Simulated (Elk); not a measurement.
## CeNiC2: spin-resolved bands and density of states

Aim: the bands and densities of states of CeNiC2 in the lowest state of several starts.

Program: Elk 11.2.3 (patched build). Level of theory: PBE with U = 6.70 eV, J = 0.70 eV on Ce f; all-electron APW+lo, Dirac cores, scalar-relativistic bands. Results are calculated unless marked as measured.

**1. Set-up**

Symmetry: Amm2, No. 38, orthorhombic system. The conventional cell has a = 3.863 Å, b = 4.509 Å, c = 6.059 Å, α = 90.00°, β = 90.00°, γ = 90.00°. Nearest to Ce lie 8 C at 2.73 to 2.78 Å and 6 Ni at 3.04 to 3.07 Å. Nearest to Ni lie 4 C at 1.95 to 2.00 Å and 6 Ce at 3.04 to 3.07 Å. C has 1 C at 1.38 Å and 2 Ni at 1.95 to 2.00 Å and 4 Ce at 2.73 to 2.78 Å nearest. Farther neighbours are not listed.

The cell comes from a database of computed structures and need not be the stable phase.

**2. Ground-state run**

Bands and densities of states are read from a converged potential, so the magnetic state comes first.

This is the lowest of the starts that converged (antiferro q=(0,1/2,1/2) +--+). Its cell is doubled, so bands are folded, the special points are those of the doubled cell and densities of states count per doubled cell.

The last three numbers of an atom's line are a seed field in its sphere. It points against the wanted moment and shrinks by the factor reducebf each loop.

Contents of elk.in:

```
tasks
  0

xctype
  20

reducebf
  0.6

epsengy
  1e-05

maxscl
  100

rgkmax
  7.0

nempty
  8

swidth
  0.003

lmaxi
  3

spinpol
  .true.

sppath
  './'

avec
  7.30014053970 0.00000000000 0.00000000000
  0.00000000000 8.52071299651 11.44959822412
  0.00000000000 0.00000000000 11.44959822412

atoms
  3
  'Ce.in'
  2
  0.0000000000 0.0000000000 0.9933555900   0.000000 0.000000 -0.100000
  0.0000000000 0.5000000000 0.9933555900   0.000000 0.000000 0.100000
  'Ni.in'
  2
  0.5000000000 0.0000000000 0.5989025200   0.000000 0.000000 0.100000
  0.5000000000 0.5000000000 0.5989025200   0.000000 0.000000 -0.100000
  'C.in'
  4
  0.5000000000 0.1526414150 0.1370295300   0.000000 0.000000 0.000000
  0.5000000000 0.6526414150 0.1370295300   0.000000 0.000000 0.000000
  0.5000000000 0.8473585850 0.4423123600   0.000000 0.000000 0.000000
  0.5000000000 0.3473585850 0.4423123600   0.000000 0.000000 0.000000

ngridk
  8 4 8

dft+u
  1 1
  1 3 0.246220 0.025725
```

Command:

```sh
$ OMP_NUM_THREADS=8 elk
```

Numbers of over 12 decimals in the logs are rounded to 6 here.

Log:

```text
Warning(init1): few empty states an atom for a second variation :    8.000000000
 they are its basis, with spin, DFT+U, afieldc (12 by default), in Hartree-Fock and RDMFT; 30 and more for pressures
Warning(linengy): could not find 1 linearisation energies in s.c. loop 1
Warning(linengy): could not find 1 linearisation energies in s.c. loop 2
Warning(linengy): could not find 1 linearisation energies in s.c. loop 3
Warning(linengy): could not find 1 linearisation energies in s.c. loop 4
Warning(linengy): could not find 1 linearisation energies in s.c. loop 5
Warning(linengy): could not find 1 linearisation energies in s.c. loop 6
Warning(linengy): could not find 1 linearisation energies in s.c. loop 7
Warning(linengy): could not find 1 linearisation energies in s.c. loop 8
Warning(linengy): could not find 1 linearisation energies in s.c. loop 9
Warning(linengy): could not find 1 linearisation energies in s.c. loop 10
Warning(linengy): could not find 1 linearisation energies in s.c. loop 11
Warning(linengy): could not find 1 linearisation energies in s.c. loop 12
Warning(linengy): could not find 1 linearisation energies in s.c. loop 13
Warning(linengy): could not find 1 linearisation energies in s.c. loop 14
Warning(linengy): could not find 1 linearisation energies in s.c. loop 15
Warning(linengy): could not find 1 linearisation energies in s.c. loop 16
Warning(linengy): could not find 1 linearisation energies in s.c. loop 17
Warning(linengy): could not find 1 linearisation energies in s.c. loop 18
Warning(linengy): could not find 1 linearisation energies in s.c. loop 19
Warning(linengy): could not find 1 linearisation energies in s.c. loop 20
Warning(linengy): could not find 1 linearisation energies in s.c. loop 21
Warning(linengy): could not find 1 linearisation energies in s.c. loop 22
Warning(gndstate): core states of species 1 leak from the muffin-tin :   0.1349734434E-03
Warning(gndstate): core states of species 2 leak from the muffin-tin :   0.3388845067E-03
Warning(gndstate): core states of species 3 leak from the muffin-tin :   0.3899735197E-03
Warning(gndstate): forces or DFT+U at lmaxo under 8 : 6
  [figures from our tests cut]: type lmaxo 8 and lmaxapw 10

--- INFO.OUT ---
┌─────────────────────────┐
│ Elk code version 11.2.3 │
└─────────────────────────┘

All units are atomic (Hartree, Bohr, etc.)

┌─────────────────────────────────────────────────┐
│ Ground-state run starting from atomic densities │
└─────────────────────────────────────────────────┘

Lattice vectors :
   7.300140540       0.000000000       0.000000000
   0.000000000       8.520712997       11.44959822
   0.000000000       0.000000000       11.44959822

Species : 1 (Ce)
 parameters loaded from : Ce.in
 name : cerium
 nuclear charge    :   -58.00000000
 electronic charge :    58.00000000
 atomic mass :    255415.8431
 muffin-tin radius :    2.800000000
 number of radial points in muffin-tin :   1393
 inner part over the whole radius :   0.9900370278E-02
 number on inner part of muffin-tin    :    996
 approximate nuclear radius :   0.9281611070E-04
 number of mesh points to nuclear radius :    506
 atomic positions (lattice), magnetic fields (Cartesian) :
  1 :   0.00000000  0.00000000  0.00000000    0.00000000  0.00000000 -0.10000000
  2 :   0.00000000  0.50000000  0.00000000    0.00000000  0.00000000  0.10000000

Species : 2 (Ni)
 parameters loaded from : Ni.in
 name : nickel
 nuclear charge    :   -28.00000000
 electronic charge :    28.00000000
 atomic mass :    106991.5231
 muffin-tin radius :    2.369196206
 number of radial points in muffin-tin :    993
 inner part over the whole radius :   0.9982190043E-02
 number on inner part of muffin-tin    :    701
 approximate nuclear radius :   0.7325707712E-04
 number of mesh points to nuclear radius :    335
 atomic positions (lattice), magnetic fields (Cartesian) :
  1 :   0.50000000  0.00000000  0.60554693    0.00000000  0.00000000  0.10000000
  2 :   0.50000000  0.50000000  0.60554693    0.00000000  0.00000000 -0.10000000

Species : 3 (C)
 parameters loaded from : C.in
 name : carbon
 nuclear charge    :   -6.000000000
 electronic charge :    6.000000000
 atomic mass :    21894.16674
 muffin-tin radius :    1.259241296
 number of radial points in muffin-tin :    593
 inner part over the whole radius :   0.9840813855E-02
 number on inner part of muffin-tin    :    401
 approximate nuclear radius :   0.4747601631E-04
 number of mesh points to nuclear radius :    170
 atomic positions (lattice), magnetic fields (Cartesian) :
  1 :   0.50000000  0.15264142  0.14367394    0.00000000  0.00000000  0.00000000
  2 :   0.50000000  0.65264141  0.14367394    0.00000000  0.00000000  0.00000000
  3 :   0.50000000  0.84735859  0.44895677    0.00000000  0.00000000  0.00000000
  4 :   0.50000000  0.34735858  0.44895677    0.00000000  0.00000000  0.00000000

Total number of atoms per unit cell :    8
Total muffin-tin volume :    328.7701203
 ratio of muffin-tin to unit cell volume :   0.4616309679

Spin treatment :
 spin-polarised
 global magnetic field (Cartesian) :    0.000000000       0.000000000       0.000000000
 collinear magnetisation in z-direction

Number of Bravais lattice symmetries :    8
Number of crystal symmetries         :    8
Crystal has no inversion symmetry
Complex Hermitian eigensolver will be used

[...]
Smearing type :    3
 Fermi-Dirac
Smearing width :   0.3000000000E-02
Effective electronic temperature (K) :    947.3250744

Mixing type :    3
 Broyden mixing, J. Phys. A: Math. Gen. 17, L317 (1984)

Kohn-Sham potential initialised from atomic data

┌──────────────────────────────┐
│ Self-consistent loop started │
└──────────────────────────────┘

┌─────────────────┐
│ Loop number : 1 │
└─────────────────┘

Energies :
 Fermi                       :     0.234833
 sum of occupied eigenvalues :     -12752.662071664
 electron kinetic            :      22227.857954616
 core electron kinetic       :      21776.832912430
 Coulomb                     :     -42587.212896034
 Coulomb potential           :     -34327.081285050
 nuclear-nuclear             :     -2182.2107310754
 electron-nuclear            :     -46526.144648807
 Hartree                     :      6121.1424838475
 Madelung                    :     -25423.672253510
 xc potential                :     -653.33282914946
 xc effective B-field        :    -0.32986598768399E-01
 external B-field            :      0.000000
 exchange                    :     -558.43232759267
 correlation                 :     -9.911389
 DFT+U                       :     0.18248042520975E-03
 electron entropic           :    -0.33641255329121E-02
 total energy                :     -20927.701840037
 (external B-field energy excluded from total)

Density of states at Fermi energy :    115.8522766
 (states/Hartree/unit cell)

Estimated indirect band gap :   0.6026056104E-03
 from k-point 67 to k-point 6
Estimated direct band gap   :   0.2825529798E-02
 at k-point 28

Charges :
 core                        :    124.0000000
 valence                     :    72.00000000
 interstitial                :    14.86816747
 muffin-tins (core leakage)
  species : 1 (Ce)
   atom 1                    :    54.19041701     (  0.1898188073E-03)
   atom 2                    :    54.19041701     (  0.1898188073E-03)
  species : 2 (Ni)
   atom 1                    :    27.98742840     (  0.3420193070E-03)
   atom 2                    :    27.98742840     (  0.3420193070E-03)
  species : 3 (C)
   atom 1                    :    4.194035425     (  0.3905613629E-03)
   atom 2                    :    4.194035425     (  0.3905613629E-03)
   atom 3                    :    4.194035425     (  0.3905613629E-03)
   atom 4                    :    4.194035425     (  0.3905613629E-03)
 total in muffin-tins        :    181.1318325
 total calculated charge     :    195.9917301
 total charge                :    196.0000000
 error                       :   0.8269917719E-02

Moments :
 interstitial                :   0.1150065342E-16
 muffin-tins
  species : 1 (Ce)
   atom 1                    :   0.6916018402E-01
   atom 2                    :  -0.6916018402E-01
  species : 2 (Ni)
   atom 1                    :  -0.7632214929
   atom 2                    :   0.7632214929
  species : 3 (C)
   atom 1                    :   0.1886968331E-01
   atom 2                    :  -0.1886968331E-01
   atom 3                    :   0.1886968331E-01
   atom 4                    :  -0.1886968331E-01
 total in muffin-tins        :    0.000000000
 total moment                :   0.1150065342E-16

[... earlier loops left out ...]

┌──────────────────┐
│ Loop number : 22 │
└──────────────────┘

Energies :
 Fermi                       :     0.390990
 sum of occupied eigenvalues :     -12749.869342332
 electron kinetic            :      22264.496533177
 core electron kinetic       :      21784.117740928
 Coulomb                     :     -42619.924580375
 Coulomb potential           :     -34271.778262229
 nuclear-nuclear             :     -2182.2107310754
 electron-nuclear            :     -46647.400792772
 Hartree                     :      6209.6869434725
 Madelung                    :     -25484.035449260
 xc potential                :     -742.52700848177
 xc effective B-field        :    -0.60604800613988E-01
 external B-field            :      0.000000
 exchange                    :     -559.57167652530
 correlation                 :     -9.977974
 DFT+U                       :     0.202319
 electron entropic           :    -0.30029849582158E-02
 total energy                :     -20924.778381869
 (external B-field energy excluded from total)

Density of states at Fermi energy :    104.7730752
 (states/Hartree/unit cell)

Estimated indirect band gap :   0.2336031958E-03
 from k-point 97 to k-point 48
Estimated direct band gap   :   0.5436383903E-02
 at k-point 13

Charges :
 core                        :    124.0000000
 valence                     :    72.00000000
 interstitial                :    14.29360519
 muffin-tins (core leakage)
  species : 1 (Ce)
   atom 1                    :    55.78132426     (  0.1349734434E-03)
   atom 2                    :    55.78132426     (  0.1349734434E-03)
  species : 2 (Ni)
   atom 1                    :    27.68157857     (  0.3388845067E-03)
   atom 2                    :    27.68157857     (  0.3388845067E-03)
  species : 3 (C)
   atom 1                    :    3.695147286     (  0.3899735197E-03)
   atom 2                    :    3.695147286     (  0.3899735197E-03)
   atom 3                    :    3.695147286     (  0.3899735197E-03)
   atom 4                    :    3.695147286     (  0.3899735197E-03)
 total in muffin-tins        :    181.7063948
 total calculated charge     :    195.9940035
 total charge                :    196.0000000
 error                       :   0.5996487985E-02

Moments :
 interstitial                :  -0.9382939328E-17
 muffin-tins
  species : 1 (Ce)
   atom 1                    :   0.9774090595
   atom 2                    :  -0.9774090595
  species : 2 (Ni)
   atom 1                    :   0.9666066091E-02
   atom 2                    :  -0.9666066091E-02
  species : 3 (C)
   atom 1                    :  -0.1065428864E-02
   atom 2                    :   0.1065428864E-02
   atom 3                    :  -0.1065428864E-02
   atom 4                    :   0.1065428864E-02
 total in muffin-tins        :    0.000000000
 total moment                :  -0.9382939328E-17

┌──────────────────────────────┐
│ Self-consistent loop stopped │
└──────────────────────────────┘

Warning : core states of species 1 leak from the muffin-tin :   0.1349734434E-03

Warning : core states of species 2 leak from the muffin-tin :   0.3388845067E-03

Warning : core states of species 3 leak from the muffin-tin :   0.3899735197E-03

Warning : forces or DFT+U at lmaxo under 8 : 6

Wrote STATE.OUT
```

The job ended after 22 min (8 threads of Arm Neoverse V1, shared host; peak memory 1.5 GiB).

Spin moment in the muffin-tin sphere by atom:

```
atom  spin moment in the muffin-tin sphere (μB)
 Ce1                                      0.977
 Ce2                                     -0.977
 Ni3                                      0.010
 Ni4                                     -0.010
  C5                                     -0.001
  C6                                      0.001
  C7                                     -0.001
  C8                                      0.001
```

Read from the output:

| Property | Result |
| --- | --- |
| density of states at the Fermi level | 3.850 states/eV/cell |
| moment between the spheres | 0 μB |
| magnetization | 0 μB |
| final state | antiferromagnetic |

The moments seeded on 2 Ni atoms fell under 0.15 μB.

(Part 1 of 2 ends here.)

[Logs and program files are shortened in this print: banners, set-up blocks, solver, clock and traceback lines can be left out without a mark of their own.]

[Logs are printed without paths, hosts, clocks, repeated set-up lines and the standing remarks that a program may print on its own settings, such as how far it seeks lower states.]

[Hosts, paths, dates, database ids (printed as entryN), source tags and the programs' standing remarks are cut or masked in the printed files.]

[Where a cell is said to come from a database of computed structures, the database is the Materials Project.]
